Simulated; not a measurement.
# Nb2CSe2 (model structure): what the settings do to the optical spectrum, part 2 of 2

Aim: to see which settings the spectrum of Nb2CSe2 (model structure) depends on, and what each costs. The structure is a model built here, which may or may not match a known phase.

DFT, PBE, plane-wave PAW, default files, scalar-relativistic, independent-particle optical response without local fields.

So far. Step 4 (Spin-orbit coupling): The strongest peak hardly moves (3.461 to 3.455 eV), at 15 times the base run's time. Step 5 (Functional r2SCAN): The strongest peak goes from 3.46 to 4.94 eV, at 1.9 times the base run's time.

### Step 7. Settings drawn wide

A setting or two is moved away from the usual value to see whether the spectrum cares.

Input file input.yaml:

```yaml
crystal:
  lattice:
    - [3.3254829295, 0.0, 0.0]
    - [1.6627414647, 2.8799526968, 0.0]
    - [0.0, 0.0, 20.95]
  atoms:
    - { symbol: Nb, position: [0.3333333333, 0.3333333333, 0.4445292573] }
    - { symbol: Nb, position: [0.6666666667, 0.6666666667, 0.5554707427] }
    - { symbol: Se, position: [0.3333333333, 0.3333333333, 0.6419596905] }
    - { symbol: Se, position: [0.6666666667, 0.6666666667, 0.3580403095] }
    - { symbol: C, position: [0.0, 0.0, 0.5] }
kpoints:
  mp_grid: { grid: [12, 12, 1] }
scf:
  occupations: { method: cold, width: 0.001 }
hamiltonian:
  xc: pbe
  pseudopotentials: { kind: paw }
output:
  optics:
    e_range: [0, 20]
    de: 0.05
    sigma: 0.1
    drude_damping: 0.03
    nscf_kmesh: { grid: [18, 18, 1] }
    bands: { spectra_wanted_up_to: 20 }
```

Run with:

```sh
$ dft run input.yaml --threads 4 --pin off --max-ram 8192MiB --backend cpu --events-out ev --progress --plain --runs-dir out
```

Numbers of over 12 decimals in the logs are rounded to 6 here.

The log of the run:

```text
[...]
Crystal: 5 atoms, lattice volume = 200.643 Å³
Basis set: ecut = 420 eV, 3983 PW (Γ)
Bands: 38, of which v1, the nominal top of the filled ones, is band 31 counted from 1 (30 counted from 0)
[...]
k-points: 19 of 144
[...]
SCF 1 converged in 20 iterations: F = -20297.693299 eV  dr2 = 5.51e-12
[...]
SCF converged after 20 iterations
[...]
Free energy (F): -20297.693299 eV
[...]
Fermi energy:    2.827660 eV
[...]
(head of the table of spectra)
# intraband_term = drude
# n_periodic_directions = 2
[...]
# eps1_interband_at_0_completed(xx yy zz) = 26.725861 26.725861 7.749430
# k_sum = mesh_cells
# eps2_relative_error = 0.0006
# drude_weight_relative_error = 0.1074
# eps1_interband_at_0_relative_error = 0.0500
# f_sum_interband_n_eff(xx yy zz) = 36.475121 36.475121 37.207775
# f_sum_interband_n_eff_momentum_only(xx yy zz) = 34.155127 34.155127 34.823261
# fermi_ev = 2.914677
# fermi_mp_grid = 18 18 1
# fermi_mp_shift = 0 0 0
# occupation_method = cold
# smearing_width_ev = 1e-3
# drude_damping_ev = 3e-2
[...]
# drude_plasma_energy_ev(xx yy zz) = 2.387600 2.387600 0.000000
# f_sum_intraband_n_eff(xx yy zz) = 0.829531 0.829531 0.000000
# f_sum_n_eff(xx yy zz) = 37.304653 37.304653 37.207775 of n_electrons = 62.000000
```

It took 76 s on 4 threads of Intel Xeon 6975P-C (Granite Rapids), shared host; peak memory 1.9 GiB; 4.8 min of CPU time.

This step gave:

| Quantity | Value |
| --- | --- |
| strongest absorbance peak | 3.460 eV |
| peak absorbance | 23.11 % |
| bands summed | 109 |
| spectra valid up to | 26.93 eV |
| program's estimate of the k-sum error in Im epsilon | 0.06 % |
| electrons in the f-sum | 37.30 |

The absorbance of the free sheet has structure finer than the step of the table below, so its rows give means over 0.5 eV, whole bins alone (the curve runs from 0.3 to 20 eV). Peaks (eV: height): base run 3.45: 23.2, 4.65: 22.5, 5.85: 18.1, 6.55: 21.8, 7.30: 19.9, 8.85: 19.0, 10.40: 19.6; settings drawn wide 3.45: 23.1, 4.65: 22.6, 5.85: 18.1, 6.55: 21.9, 7.30: 19.8, 8.85: 18.9, 10.40: 19.7.

The runs together. Table of absorbance of the free sheet by photon energy; means over each step:

| photon energy (eV) | base run (%) | settings drawn wide (%) |
| --- | --- | --- |
| 1.0 | 12.7 | 12.8 |
| 1.5 | 9.67 | 9.60 |
| 2.0 | 6.95 | 6.93 |
| 2.5 | 11.9 | 11.9 |
| 3.0 | 13.6 | 13.6 |
| 3.5 | 20.4 | 20.4 |
| 4.0 | 19.2 | 19.2 |
| 4.5 | 20.4 | 20.5 |
| 5.0 | 18.3 | 18.3 |
| 5.5 | 16.8 | 16.8 |
| 6.0 | 15.2 | 15.2 |
| 6.5 | 17.5 | 17.6 |
| 7.0 | 16.9 | 16.9 |
| 7.5 | 17.8 | 17.8 |
| 8.0 | 14.3 | 14.3 |
| 8.5 | 16.4 | 16.3 |
| 9.0 | 17.5 | 17.5 |
| 9.5 | 16.6 | 16.6 |
| 10.0 | 15.5 | 15.5 |
| 10.5 | 18.2 | 18.2 |
| 11.0 | 13.5 | 13.6 |
| 11.5 | 13.1 | 13.1 |
| 12.0 | 11.8 | 11.8 |
| 12.5 | 11.2 | 11.2 |
| 13.0 | 12.0 | 12.0 |
| 13.5 | 10.6 | 10.6 |
| 14.0 | 10.0 | 10.0 |
| 14.5 | 9.56 | 9.56 |
| 15.0 | 8.04 | 8.04 |
| 15.5 | 8.48 | 8.48 |
| 16.0 | 6.67 | 6.67 |
| 16.5 | 6.07 | 6.07 |
| 17.0 | 5.54 | 5.54 |
| 17.5 | 5.92 | 5.92 |
| 18.0 | 5.23 | 5.23 |
| 18.5 | 4.56 | 4.55 |
| 19.0 | 3.99 | 3.99 |
| 19.5 | 4.05 | 4.06 |

The strongest peak stays at 3.46 eV, at 2.1 times the base run's time.

### Step 8. Uniaxial strain, x +6.0 %

How does the response follow a deformation of the cell?

Edit input.yaml of step 7 so:

```diff
@@ -2,4 +2,4 @@
   lattice:
-    - [3.3254829295, 0.0, 0.0]
-    - [1.6627414647, 2.8799526968, 0.0]
+    - [3.5250119053, 0.0, 0.0]
+    - [1.7625059526, 2.8799526968, 0.0]
     - [0.0, 0.0, 20.95]
@@ -14,3 +14,3 @@
 scf:
-  occupations: { method: cold, width: 0.001 }
+  occupations: { method: fermi_dirac, width: 0.05 }
 hamiltonian:
```

The log of the run:

```text
[...]
Crystal: 5 atoms, lattice volume = 212.682 Å³
Basis set: ecut = 420 eV, 4175 PW (Γ)
Bands: 38, of which v1, the nominal top of the filled ones, is band 31 counted from 1 (30 counted from 0)
[...]
k-points: 43 of 144
[...]
SCF 1 converged in 10 iterations: F = -20297.466940 eV  dr2 = 7.98e-13
[...]
SCF converged after 10 iterations
Free energy (F): -20297.466940 eV
[...]
Fermi energy:    2.417186 eV
[...]
(head of the table of spectra)
# intraband_term = drude
# n_periodic_directions = 2
[...]
# eps1_interband_at_0_completed(xx yy zz) = 39.143357 36.266260 7.663639
# k_sum = mesh_cells
# eps2_relative_error = 0.0011
# drude_weight_relative_error = 0.0032
# eps1_interband_at_0_relative_error = 0.0076
# f_sum_interband_n_eff(xx yy zz) = 36.687933 36.735747 37.387422
# f_sum_interband_n_eff_momentum_only(xx yy zz) = 34.326244 34.352988 34.975712
# fermi_ev = 2.391823
# fermi_mp_grid = 18 18 1
# fermi_mp_shift = 0 0 0
# occupation_method = fermi_dirac
# smearing_width_ev = 5e-2
# drude_damping_ev = 3e-2
[...]
# drude_plasma_energy_ev(xx yy zz) = 2.297930 2.198338 0.000000
# f_sum_intraband_n_eff(xx yy zz) = 0.814496 0.745425 0.000000
# f_sum_n_eff(xx yy zz) = 37.502429 37.481172 37.387422 of n_electrons = 62.000000
```

Wall time 79 s (4 threads); peak memory 2.7 GiB; 4.7 min of CPU time.

Numbers from this step:

- strongest absorbance peak: 4.349 eV
- peak absorbance: 25.18 %
- bands summed: 117
- spectra valid up to: 27.68 eV
- program's estimate of the k-sum error in Im epsilon: 0.11 %
- electrons in the f-sum: 37.50

The atoms keep their fractional positions in the strained cell; they aren't relaxed.

The strongest peak, at 3.46 eV before, now lies at 4.35 eV, at 2.2 times the base run's time.

### Step 9. The ladder

Missteps, static runs and runs along another axis are left out of this table.

Times are for 4 threads of Intel Xeon 6975P-C (Granite Rapids), shared host. The series side by side:

| no. | run | strongest absorbance peak (eV) | time | memory (GiB) |
| --- | --- | --- | --- | --- |
| 1 | spectrum | 3.461 | 36 s | 1.8 |
| 2 | spin-orbit coupling | 3.455 | 9 min | 3.9 |
| 3 | functional r2SCAN | 4.944 | 67 s | 2.2 |
| 4 | settings drawn wide | 3.460 | 76 s | 1.9 |
| 5 | uniaxial strain, x +6.0 % | 4.349 | 79 s | 2.7 |

### Step 10. What came out

```yaml
strongest_absorbance_peak: 3.46 eV
peak_absorbance: 23.2 %
```

What this shows: In the base run the highest peak of the absorbance, the carriers’ rise at the lowest energies apart, is 23.2 % of normally incident light, at 3.46 eV (E ∥ x, up to 20 eV). The carriers' damping of 0.03 eV is typed, not computed; it shapes the response at the lowest energies. The run has no spin polarisation; magnetic order or correlation, untested here, could change the spectrum. In the base run the cell is 20.9 Å high, and the in-plane polarisability is (ε − 1) times that height over 4π; a run in another cell uses its own height. The Fermi-Dirac width of 0.05 eV acts as an electron temperature of 580 K in the carriers' term.

[Logs are printed without paths, hosts, clocks, repeated set-up lines and the standing remarks that a program may print on its own settings, such as how far it seeks lower states.]

[Hosts, paths, dates, database ids (printed as entryN), source tags and the programs' standing remarks are cut or masked in the printed files.]
